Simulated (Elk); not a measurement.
# CaS (Oldhamite): optical spectra by all-electron TDDFT kernels and BSE

Can a cheap TDDFT kernel stand in for the Bethe-Salpeter equation in CaS (Oldhamite)?

Method: PBE with a scissors shift, linear response and BSE, all-electron APW+lo, in Elk 11.2.3 (patched build).

The database entry behind the starting cell differs from later determinations by our own check (0.1 to 0.3 % short, probably kX units), so it need not match the best structure at ambient conditions.

## 1. The structure

Symmetry: Fm-3m, No. 225, cubic system. The conventional cell has a = 5.686 Å, b = 5.686 Å, c = 5.686 Å, α = 90.00°, β = 90.00°, γ = 90.00°. Nearest to Ca lie 6 S at 2.84 Å. Nearest to S lie 6 Ca at 2.84 Å. Farther neighbours and most contacts between anions are not listed.

The cell and positions come from the Crystallography Open Database and are kept as given unless a step says otherwise.

## 2. Ground state

The input, elk.in:

```
tasks
  0

xctype
  20

rgkmax
  7.0

gmaxvr
  14.0

lmaxo
  7

lorbcnd
  .true.

tshift
  .false.

ngridk
  6 6 6

swidth
  0.0005

maxscl
  80

sppath
  './'

avec
  -0.0000000000 5.3724913723 5.3724913723
  5.3724913723 -0.0000000000 5.3724913723
  5.3724913723 5.3724913723 -0.0000000000

atoms
  2
  'Ca.in'
  1
  0.0000000000 0.0000000000 0.0000000000
  'S.in'
  1
  0.5000000000 0.5000000000 0.5000000000
```

Started as:

```console
$ OMP_NUM_THREADS=4 elk > log
```

Numbers of over 12 decimals in the logs are rounded to 6 here.

What it wrote:

```text
┌─────────────────────────┐
│ Elk code version 11.2.3 │
└─────────────────────────┘

All units are atomic (Hartree, Bohr, etc.)

┌─────────────────────────────────────────────────┐
│ Ground-state run starting from atomic densities │
└─────────────────────────────────────────────────┘

Lattice vectors :
  -0.000000000       5.372491372       5.372491372
   5.372491372      -0.000000000       5.372491372
   5.372491372       5.372491372      -0.000000000

Reciprocal lattice vectors :
 -0.5847552720      0.5847552720      0.5847552720
  0.5847552720     -0.5847552720      0.5847552720
  0.5847552720      0.5847552720     -0.5847552720

Unit cell volume      :    310.1395667
Brillouin zone volume :   0.7998018958

Muffin-tin inner radius fraction :   0.1000000000E-01

Nuclei treated as point charges

Species : 1 (Ca)
 parameters loaded from : Ca.in
 name : calcium
 nuclear charge    :   -20.00000000
 electronic charge :    20.00000000
 atomic mass :    73057.72475
 muffin-tin radius :    2.400000000
 number of radial points in muffin-tin :    993
 inner part over the whole radius :   0.9970789793E-02
 number on inner part of muffin-tin    :    698
 approximate nuclear radius :   0.6614485811E-04
 number of mesh points to nuclear radius :    321
 atomic positions (lattice), magnetic fields (Cartesian) :
  1 :   0.00000000  0.00000000  0.00000000    0.00000000  0.00000000  0.00000000

Species : 2 (S)
 parameters loaded from : S.in
 name : sulphur
 nuclear charge    :   -16.00000000
 electronic charge :    16.00000000
 atomic mass :    58450.91931
 muffin-tin radius :    2.200000000
 number of radial points in muffin-tin :    793
 inner part over the whole radius :   0.9890556315E-02
 number on inner part of muffin-tin    :    554
 approximate nuclear radius :   0.6195814986E-04
 number of mesh points to nuclear radius :    251
 atomic positions (lattice), magnetic fields (Cartesian) :
  1 :   0.50000000  0.50000000  0.50000000    0.00000000  0.00000000  0.00000000

Total number of atoms per unit cell :    2
Total muffin-tin volume :    102.5080739
 ratio of muffin-tin to unit cell volume :   0.3305223999

Spin treatment :
 spin-unpolarised

Number of Bravais lattice symmetries :   48
Number of crystal symmetries         :   48
Crystal has inversion symmetry
Real symmetric eigensolver will be used

k-point grid :      6     6     6
k-point offset :    0.000000000       0.000000000       0.000000000
k-point set is reduced with full crystal symmetry group
Total number of k-points :       16

Muffin-tin radius times maximum |G+k| :    7.000000000
 using average radius
Maximum |G+k| for APW functions       :    3.043478261
Maximum (1/2)|G+k|²                   :    4.631379962
Maximum |G| for potential and density :    14.00000000
Constant for pseudocharge density :    8
 order of it for each species :   15  15
[...]
Kohn-Sham potential initialised from atomic data

┌──────────────────────────────┐
│ Self-consistent loop started │
└──────────────────────────────┘

┌─────────────────┐
│ Loop number : 1 │
└─────────────────┘

Energies :
 Fermi                       :     0.24189588867456E-01
 sum of occupied eigenvalues :     -623.03413055872
 electron kinetic            :      1087.3474137551
 core electron kinetic       :      1028.8431601686
 Coulomb                     :     -2105.4907434430
 Coulomb potential           :     -1625.7800170348
 nuclear-nuclear             :     -172.41063363464
 electron-nuclear            :     -2244.4086252911
 Hartree                     :      311.32851548267
 Madelung                    :     -1292.6007349256
 xc potential                :     -84.601527279001
 exchange                    :     -60.528297237498
 correlation                 :     -1.447948
 electron entropic           :    -0.10216575026170E-11
 total energy                :     -1080.1195750614

Density of states at Fermi energy :   0.1999583425E-06
 (states/Hartree/unit cell)

Estimated indirect band gap :   0.1109692986
 from k-point 1 to k-point 13
Estimated direct band gap   :   0.1381595876
 at k-point 13

Charges :
 core                        :    20.00000000
 valence                     :    16.00000000
 interstitial                :    3.118691929
 muffin-tins (core leakage)
  species : 1 (Ca)
   atom 1                    :    18.13638133     ( -0.1989047576E-06)
  species : 2 (S)
   atom 1                    :    14.74492674     (  0.6946747592E-04)
 total in muffin-tins        :    32.88130807
 total calculated charge     :    35.99972981
 total charge                :    36.00000000
 error                       :   0.2701862219E-03

[... loops left out ...]

┌──────────────────┐
│ Loop number : 14 │
└──────────────────┘

Energies :
 Fermi                       :     0.142331
 sum of occupied eigenvalues :     -619.00097397911
 electron kinetic            :      1086.7180326916
 core electron kinetic       :      1028.5249778870
 Coulomb                     :     -2104.5738570508
 Coulomb potential           :     -1625.6408414832
 nuclear-nuclear             :     -172.41063363464
 electron-nuclear            :     -2242.6724211290
 Hartree                     :      310.50919771282
 Madelung                    :     -1291.7534363092
 xc potential                :     -80.078165187528
 exchange                    :     -60.446479918564
 correlation                 :     -1.449706
 electron entropic           :    -0.10219141365212E-11
 total energy                :     -1079.7520099002

Density of states at Fermi energy :   0.1999583407E-06
 (states/Hartree/unit cell)

Estimated indirect band gap :   0.8815043671E-01
 from k-point 1 to k-point 13
Estimated direct band gap   :   0.1177142954
 at k-point 13

Charges :
 core                        :    20.00000000
 valence                     :    16.00000000
 interstitial                :    3.227832968
 muffin-tins (core leakage)
  species : 1 (Ca)
   atom 1                    :    18.18180544     ( -0.1987750533E-06)
  species : 2 (S)
   atom 1                    :    14.59036159     (  0.7075001847E-04)
 total in muffin-tins        :    32.77216703
 total calculated charge     :    35.99974032
 total charge                :    36.00000000
 error                       :   0.2596801894E-03

┌──────────────────────────────┐
│ Self-consistent loop stopped │
└──────────────────────────────┘

Wrote STATE.OUT
```

Run time: 4.1 s. Hardware: 4 threads of Arm Neoverse V2, shared host; peak memory 0.09 GiB.

Gap 2.40 eV, least direct gap 3.20 eV on this mesh.

## 3. TB09 potential

The TB09 potential is fitted to give wider gaps than a GGA at the cost of a density functional; the difference of the two least direct gaps sets the scissors shift.

Edit elk.in of step 2 so:

```diff
@@ -4,3 +4,3 @@
 xctype
-  20
+  100 208 12
 
@@ -28,3 +28,12 @@
 maxscl
-  80
+  35
+
+mixtype
+  3
+
+epspot
+  1.e-5
+
+epsengy
+  1.0
```

Started as:

```console
$ OMP_NUM_THREADS=4 elk > log
```

What it wrote:

```text
┌─────────────────────────┐
│ Elk code version 11.2.3 │
└─────────────────────────┘

All units are atomic (Hartree, Bohr, etc.)

┌─────────────────────────────────────────────────┐
│ Ground-state run starting from atomic densities │
└─────────────────────────────────────────────────┘

Lattice vectors :
  -0.000000000       5.372491372       5.372491372
   5.372491372      -0.000000000       5.372491372
   5.372491372       5.372491372      -0.000000000

Reciprocal lattice vectors :
 -0.5847552720      0.5847552720      0.5847552720
[...]
valence                     :    16.00000000
 interstitial                :    3.132328837
 muffin-tins (core leakage)
  species : 1 (Ca)
   atom 1                    :    18.16346048     ( -0.2007817024E-06)
  species : 2 (S)
   atom 1                    :    14.70421068     (  0.6535547755E-04)
 total in muffin-tins        :    32.86767116
 total calculated charge     :    35.99970497
 total charge                :    36.00000000
 error                       :   0.2950337637E-03

Tran-Blaha '09 constant c :    1.261916431

┌──────────────────────────────┐
│ Self-consistent loop stopped │
└──────────────────────────────┘

Wrote STATE.OUT
[key lines of the parts left out:]
total energy                :     -1017.6533157917
```

Run time: 16 s. Hardware: 4 threads; peak memory 0.12 GiB.

Gap 3.39 eV, least direct gap 4.11 eV on this mesh. The potential's own target was not met, but the gap had settled. The shift taken is 0.909 eV.

## 4. Shifted mesh for spectra

Spectra converge faster on a mesh shifted off the symmetry points, so the states are solved again there.

Edit elk.in of step 3 so:

```diff
@@ -4,3 +4,3 @@
 xctype
-  100 208 12
+  20
 
@@ -22,3 +22,3 @@
 ngridk
-  6 6 6
+  4 4 4
 
@@ -28,12 +28,9 @@
 maxscl
-  35
+  80
 
-mixtype
-  3
+vkloff
+  0.05 0.15 0.25
 
-epspot
-  1.e-5
-
-epsengy
-  1.0
+nempty
+  10
```

Started as:

```console
$ OMP_NUM_THREADS=4 elk > log
```

What it wrote:

```text
┌─────────────────────────┐
│ Elk code version 11.2.3 │
└─────────────────────────┘

All units are atomic (Hartree, Bohr, etc.)

┌─────────────────────────────────────────────────┐
│ Ground-state run starting from atomic densities │
└─────────────────────────────────────────────────┘

Lattice vectors :
  -0.000000000       5.372491372       5.372491372
   5.372491372      -0.000000000       5.372491372
   5.372491372       5.372491372      -0.000000000

Reciprocal lattice vectors :
 -0.5847552720      0.5847552720      0.5847552720
[...]
Charges :
 core                        :    20.00000000
 valence                     :    16.00000000
 interstitial                :    3.226808516
 muffin-tins (core leakage)
  species : 1 (Ca)
   atom 1                    :    18.18164260     ( -0.1987746483E-06)
  species : 2 (S)
   atom 1                    :    14.59154889     (  0.7076267150E-04)
 total in muffin-tins        :    32.77319148
 total calculated charge     :    35.99974107
 total charge                :    36.00000000
 error                       :   0.2589333943E-03

┌──────────────────────────────┐
│ Self-consistent loop stopped │
└──────────────────────────────┘

Wrote STATE.OUT
[key lines of the parts left out:]
total energy                :     -1079.7518163368
```

It took 8.1 s on 4 threads; peak memory 0.1 GiB.

Gap 2.48 eV, least direct gap 3.25 eV on this mesh.

## 5. Independent particles

The simplest spectrum: a sum over transitions, no local fields.

Edit elk.in of step 4 so:

```diff
@@ -1,3 +1,4 @@
 tasks
-  0
+  120
+  121
 
@@ -24,8 +25,2 @@
 
-swidth
-  0.0005
-
-maxscl
-  80
-
 vkloff
@@ -35,2 +30,20 @@
   10
+
+swidth
+  0.00551
+
+scissor
+  0.03341
+
+gmaxrf
+  2.5
+
+wplot
+  262 100 0
+  0.0 0.4819
+
+optcomp
+  1 1
+  2 2
+  3 3
```

Started as:

```console
$ OMP_NUM_THREADS=4 elk > log
```

What it wrote:

```text
┌─────────────────────────────────┐
│ Elk code version 11.2.3 started │
└─────────────────────────────────┘

Info(readinput): the functional depends on the density's gradient
 muffin-tin radial points multiplied by    2.00000
 (not where nrmtscf is given)

┌────────────────────┐
│ Current task : 120 │
└────────────────────┘

Info(genpmat): 1 of 64 k-points
Info(genpmat): 2 of 64 k-points
[... further progress lines ...]

Info(writepmat):
 momentum matrix elements written to file PMAT.OUT

┌────────────────────┐
│ Current task : 121 │
└────────────────────┘
Info(dielectric): 1 of 64 k-points
Info(dielectric): 2 of 64 k-points
[... further progress lines ...]

Info(dielectric):
 dielectric tensor written to EPSILON_ij.OUT
 optical conductivity written to SIGMA_ij.OUT
 for components
  i = 1, j = 1
  i = 2, j = 2
  i = 3, j = 3

┌──────────────────┐
│ Elk code stopped │
└──────────────────┘
```

The job ended after 0.88 s (4 threads; peak memory 0.07 GiB; 3.1 s of CPU time).

ε(0) = 4.81, tallest peak 8.16 at 7.16 eV.

## 6. RPA with local fields

Local fields come in through the Hartree kernel.

Edit elk.in of step 5 so:

```diff
@@ -1,4 +1,3 @@
 tasks
-  120
-  121
+  320
 
@@ -38,3 +37,3 @@
 gmaxrf
-  2.5
+  1.5
 
@@ -48,2 +47,5 @@
   3 3
+
+fxctype
+  1
```

Started as:

```console
$ OMP_NUM_THREADS=4 elk > log
```

What it wrote:

```text
┌─────────────────────────────────┐
│ Elk code version 11.2.3 started │
└─────────────────────────────────┘

Info(readinput): the functional depends on the density's gradient
 muffin-tin radial points multiplied by    2.00000
 (not where nrmtscf is given)

┌────────────────────┐
│ Current task : 320 │
└────────────────────┘
Info(tddftlr): 1 of 64 k-points
Info(tddftlr): 2 of 64 k-points
[... further progress lines ...]

Info(tddftlr):
 Dielectric tensor written to EPSILON_TDDFT_ij.OUT
 Inverse written to EPSINV_TDDFT_ij.OUT
 Macroscopic part written to EPSM_TDDFT_ij.OUT
 for components
  i = 1, j = 1
  i = 2, j = 2
  i = 3, j = 3

 Faraday angle parameters Δδ and Δβ written to FARADAY.OUT
 MOKE Kerr angle written to KERR_TDDFT.OUT
 Magnetic linear dichroism (MLD) spectrum written to MLD.OUT

 Note that the q-vector is zero and therefore the head of the
 tensor is a 3 × 3 matrix and the wings are 3 × ngrf matrices

┌──────────────────┐
│ Elk code stopped │
└──────────────────┘
```

The job ended after 2.3 s (4 threads; peak memory 0.07 GiB).

ε(0) = 4.28, tallest peak 6.74 at 7.21 eV.

## 7. Bootstrap kernel

The bootstrap kernel is long-ranged and tied to the screening, and can bind an exciton.

Edit elk.in of step 6 so:

```diff
@@ -49,3 +49,3 @@
 fxctype
-  1
+  210
```

Started as:

```console
$ OMP_NUM_THREADS=4 elk > log
```

What it wrote:

```text
┌─────────────────────────────────┐
│ Elk code version 11.2.3 started │
└─────────────────────────────────┘

Info(readinput): the functional depends on the density's gradient
 muffin-tin radial points multiplied by    2.00000
 (not where nrmtscf is given)

┌────────────────────┐
│ Current task : 320 │
└────────────────────┘
Info(tddftlr): 1 of 64 k-points
Info(tddftlr): 2 of 64 k-points
[... further progress lines ...]
Info(tddftlr): done 10 bootstrap iterations
 head of matrix v⁻¹⸍² f_xc v⁻¹⸍² :   0.1712605408
  multiplied by -4π gives α :   -2.152123427

Info(tddftlr):
 Dielectric tensor written to EPSILON_TDDFT_ij.OUT
 Inverse written to EPSINV_TDDFT_ij.OUT
 Macroscopic part written to EPSM_TDDFT_ij.OUT
 for components
  i = 1, j = 1
  i = 2, j = 2
  i = 3, j = 3

 Faraday angle parameters Δδ and Δβ written to FARADAY.OUT
 MOKE Kerr angle written to KERR_TDDFT.OUT
 Magnetic linear dichroism (MLD) spectrum written to MLD.OUT

 Note that the q-vector is zero and therefore the head of the
 tensor is a 3 × 3 matrix and the wings are 3 × ngrf matrices

┌──────────────────┐
│ Elk code stopped │
└──────────────────┘
```

It took 2.1 s on 4 threads; peak memory 0.07 GiB.

ε(0) = 4.87, tallest peak 7.48 at 5.71 eV.

## 8. Adiabatic LDA kernel

A local kernel lacks the 1/q² term that binds excitons in a solid.

Edit elk.in of step 7 so:

```diff
@@ -49,3 +49,3 @@
 fxctype
-  210
+  3
```

Started as:

```console
$ OMP_NUM_THREADS=4 elk > log
```

What it wrote:

```text
┌─────────────────────────────────┐
│ Elk code version 11.2.3 started │
└─────────────────────────────────┘

Info(readinput): the functional depends on the density's gradient
 muffin-tin radial points multiplied by    2.00000
 (not where nrmtscf is given)

┌────────────────────┐
│ Current task : 320 │
└────────────────────┘
Info(tddftlr): 1 of 64 k-points
Info(tddftlr): 2 of 64 k-points
[... further progress lines ...]

Info(tddftlr):
 Dielectric tensor written to EPSILON_TDDFT_ij.OUT
 Inverse written to EPSINV_TDDFT_ij.OUT
 Macroscopic part written to EPSM_TDDFT_ij.OUT
 for components
  i = 1, j = 1
  i = 2, j = 2
  i = 3, j = 3

 Faraday angle parameters Δδ and Δβ written to FARADAY.OUT
 MOKE Kerr angle written to KERR_TDDFT.OUT
 Magnetic linear dichroism (MLD) spectrum written to MLD.OUT

 Note that the q-vector is zero and therefore the head of the
 tensor is a 3 × 3 matrix and the wings are 3 × ngrf matrices

┌──────────────────┐
│ Elk code stopped │
└──────────────────┘
```

It took 2.7 s on 4 threads; peak memory 0.07 GiB.

ε(0) = 4.43, tallest peak 7.04 at 7.21 eV.

## 9. Inverse dielectric matrix

The static inverse dielectric matrix screens the electron-hole attraction in the next steps.

Edit elk.in of step 8 so:

```diff
@@ -1,3 +1,3 @@
 tasks
-  320
+  180
 
@@ -37,3 +37,3 @@
 gmaxrf
-  1.5
+  2.5
 
@@ -47,5 +47,2 @@
   3 3
-
-fxctype
-  3
```

Started as:

```console
$ OMP_NUM_THREADS=4 elk > log
```

What it wrote:

```text
┌─────────────────────────────────┐
│ Elk code version 11.2.3 started │
└─────────────────────────────────┘

Info(readinput): the functional depends on the density's gradient
 muffin-tin radial points multiplied by    2.00000
 (not where nrmtscf is given)

┌────────────────────┐
│ Current task : 180 │
└────────────────────┘

Info(epsinv): 1 of 8 q-points
Info(epsinv): 2 of 8 q-points
[... further progress lines ...]

Info(writeepsinv):
 inverse RPA dielectric function, ϵ⁻¹(G,G',q,w), written to EPSINV.OUT

┌──────────────────┐
│ Elk code stopped │
└──────────────────┘
```

The job ended after 27 s (4 threads; peak memory 0.07 GiB).

## 10. BSE

Light makes an electron and a hole together. The Bethe-Salpeter equation adds their screened attraction and their exchange, in a window of bands around the gap.

Edit elk.in of step 9 so:

```diff
@@ -1,3 +1,5 @@
 tasks
-  180
+  185
+  186
+  187
 
@@ -48,2 +50,8 @@
 
+nvbse
+  3
+
+ncbse
+  3
+
 sppath
```

Started as:

```console
$ OMP_NUM_THREADS=4 elk > log
```

What it wrote:

```text
┌─────────────────────────────────┐
│ Elk code version 11.2.3 started │
└─────────────────────────────────┘

Info(readinput): the functional depends on the density's gradient
 muffin-tin radial points multiplied by    2.00000
 (not where nrmtscf is given)

┌────────────────────┐
│ Current task : 185 │
└────────────────────┘

Info(writehmlbse): setting up BSE Hamiltonian matrix
Info(hmlxbse): 1 of 64 k-points
Info(hmlxbse): 2 of 64 k-points
[... further progress lines ...]

Info(writehmlbse): BSE Hamiltonian matrix written to HMLBSE.OUT

┌────────────────────┐
│ Current task : 186 │
└────────────────────┘
Info(writeevbse): diagonalising the BSE Hamiltonian matrix

Info(writeevbse):
 BSE eigenvectors and eigenvalues written to EVBSE.OUT
 BSE eigenvalues written to EIGVAL_BSE.OUT

┌────────────────────┐
│ Current task : 187 │
└────────────────────┘

Info(dielectric_bse):
 dielectric tensor written to EPSILON_BSE_ij.OUT
 for components
  i = 1, j = 1
  i = 2, j = 2
  i = 3, j = 3

┌──────────────────┐
│ Elk code stopped │
└──────────────────┘
```

Run time: 24 s. Hardware: 4 threads; peak memory 0.15 GiB.

ε(0) = 4.21, tallest peak 7.59 at 3.65 eV; lowest state 3.534 eV.

The ε₂, BSE has structure finer than the step of the table below, so its rows give means over 0.5 eV, whole bins alone (the curve runs from 0 to 13.1 eV). Peaks (eV: height): 3.65: 7.59, 4.15: 6.60, 4.65: 7.09, 6.41: 6.12, 7.26: 4.49.

Broadening 0.15 eV; scissors 0.91 eV from TB09; shifted mesh; transition window only; mean of xx, yy and zz. Limits: finite bands, cutoff and mesh; coarse k mesh; exciton not shown settled in the k mesh. The ε₂, BSE by photon energy; means over each step:

photon energy (eV), ε₂, BSE and a bar:
```
      0.5       0.02 
      1.0       0.05 
      1.5       0.08 
      2.0       0.14 #
      2.5       0.27 #
      3.0       0.74 ####
      3.5       4.85 #########################
      4.0       5.71 #############################
      4.5       5.59 #############################
      5.0       5.83 ##############################
      5.5       5.14 ##########################
      6.0       4.70 ########################
      6.5       5.37 ############################
      7.0       3.40 #################
      7.5       3.56 ##################
      8.0       2.90 ###############
      8.5       2.33 ############
      9.0       0.78 ####
      9.5       0.26 #
     10.0       0.13 #
     10.5       0.08 
     11.0       0.06 
     11.5       0.04 
     12.0       0.04 
     12.5       0.03
```

(Part 1 of 2 ends here.)

[Paths, hosts, dates, memory and timing lines, banners, echoed tables and standing remarks are left out of the program output.]

[Logs are printed without paths, hosts, clocks, repeated set-up lines and the standing remarks that a program may print on its own settings, such as how far it seeks lower states.]

[Runs of the session that timed out or met a known fault of the program may be left out.]

[Hosts, paths, dates, database ids (printed as entryN), source tags and the programs' standing remarks are cut or masked in the printed files.]
